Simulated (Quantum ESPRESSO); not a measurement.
Some values are withheld and marked by numbers in brackets.

### Monolayer T-ZrS2, strain +4 %: surface electronic structure

The cell holds 3 atoms: 2 S and 1 Zr. Cell: a = 3.775 Å, b = 3.775 Å, c = 17.916 Å, α = 90.0°, β = 90.0°, γ = 120.0°. It derives from ZrS2. How the cell was made: sheets cut from a layered crystal; 1 sheet; biaxial strain (%): 4.; then relaxed. Regions: L1, 1 atom (1 S); L2, 1 atom (1 Zr); L3, 1 atom (1 S). Vacuum lies along c.

```
CELL_PARAMETERS angstrom
3.77520 0.00000 0.00000
-1.88760 3.26942 0.00000
0.00000 0.00000 17.91564
ATOMIC_POSITIONS crystal
S 0.33333 0.66667 0.57662
Zr 0.00000 0.00000 0.50000
S 0.66667 0.33333 0.42338
```

| Quantity | Value |
| --- | --- |
| method | DFT, PBEsol, plane waves, ultrasoft GBRV pseudopotentials, scalar-relativistic |
| program | Quantum ESPRESSO 7.5 |
| settings of one run | cutoff 544.2 eV, 12×12×1 k-mesh, fd occupations, smearing width 0.02 eV, gbrv-pbesol-1.5, 20 bands, spectral half width 0.05 eV, supercell matrix ([1, 0, 0], [0, 1, 0], [0, 0, 1]), weights of the smooth orbitals' plane-wave coefficients, renormalised |
| notes | The affinity uses the Kohn–Sham gap, which is too small, so the true affinity is lower and the true ionisation potential usually higher. |
| ionisation potential | 6.61 eV |
| electron affinity (Kohn–Sham) | [1] |

Fill in the bracketed values.

[1] electron affinity (Kohn–Sham) (ZrS2): 5.13 eV. The valence top of monolayer T-ZrS2, strain +4 % lies 6.61 eV below the vacuum and the lowest empty level 5.13 eV.

Wall times in the study that this comes from, which may hold more runs than are used here (ZrS2, 3 atoms, cutoff 544.2 eV), on shared hosts:

| program | run | level | k-mesh | hardware | wall time |
| --- | --- | --- | --- | --- | --- |
| Quantum ESPRESSO's pw.x | relaxation of atoms | PBEsol+D3(BJ) | 6×6×1 | 4 MPI ranks of Arm Neoverse N1 | 1.9 min |
| Quantum ESPRESSO's pw.x | SCF | PBEsol | 12×12×1 | 4 MPI ranks of Arm Neoverse N1 | 46 s |
| Quantum ESPRESSO's pp.x and average.x | post-processing | PBEsol | 12×12×1 | 1 thread of Arm Neoverse N1 | 2.8 s |
| Quantum ESPRESSO's pw.x | bands at fixed density | PBEsol | – | 4 MPI ranks of Arm Neoverse N1 | 50 s |

Each time is that of one step. Some steps read the files of earlier runs, which need not all be listed here.

[Logs are printed without paths, hosts, clocks, repeated set-up lines and the standing remarks that a program may print on its own settings, such as how far it seeks lower states.]

[Hosts, paths, dates, database ids (printed as entryN), source tags and the programs' standing remarks are cut or masked in the printed files.]

[Maps of the electrostatic potential energy from the unnamed code leave out the sawtooth potential of an applied field or a dipole correction, so their vacuum need not be flat; work functions include it.]
